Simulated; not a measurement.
Entries from a set of simulations; values are calculated unless marked as measured.

```xyz
4
Lattice="-1.911 1.911 4.281 1.911 -1.911 4.281 1.911 1.911 -4.281" Properties=species:S:1:pos:R:3 pbc="T T T" subject="TiAl3: spectral function in the small cell's zone" method="DFT, PBE, plane-wave PAW, default files, scalar-relativistic" program="unnamed code" settings="cutoff 420 eV, 12×12×12 k-mesh, Fermi-Dirac occupations, smearing width 0.05 eV, photon energies (21.2, 40.8, 1486.7, 2984.3, 5950) eV, gaussian fwhm 0.2 eV, lorentzian fwhm at zero 0.05 eV, sample temperature 77 K, light unpolarised, analyser angle 90 deg from the beam (unpolarised) or the polarisation (linear), emission gaussian fwhm 0.2 eV, DOS k mesh 18×18×18, DOS method tetrahedron, spectral half width 0.08 eV, supercell matrix ([2, 0, -1], [0, 2, -1], [-1, -1, 2]), paw" cost="1 run, 29 s in all on 2 threads of Arm Neoverse N1, shared host (the runs of this entry)" least_gap_of_the_main_run_on_its_meshes_and_path="under 0.05 eV or none" weight_of_the_stored_levels_near_the_edges_6_ev_each_way_at_most_held_by_levels_of_under_half_a_state="62 %, in 8.0 levels a point" strongest_listed_peak_within_13_ev_of_the_zero_at_1486p7_ev="1.1 eV binding, led by Ti 3d" strongest_listed_peak_within_13_ev_of_the_zero_at_21p2_ev="0.3 eV binding, mostly Ti 3d" ti_3d_centre_of_the_filled_part="-1.64 eV (3.2 states an atom)"
Ti    0.000    0.000    0.000
Al    1.911    0.000    2.140
Al    0.000    1.911    2.140
Al    0.000    0.000    4.281
```

[Logs are printed without paths, hosts, clocks, repeated set-up lines and the standing remarks that a program may print on its own settings, such as how far it seeks lower states.]

[Hosts, paths, dates, database ids (printed as entryN), source tags and the programs' standing remarks are cut or masked in the printed files.]

[Maps of the electrostatic potential energy from the program leave out the sawtooth potential of an applied field or a dipole correction, so their vacuum need not be flat; work functions include it.]
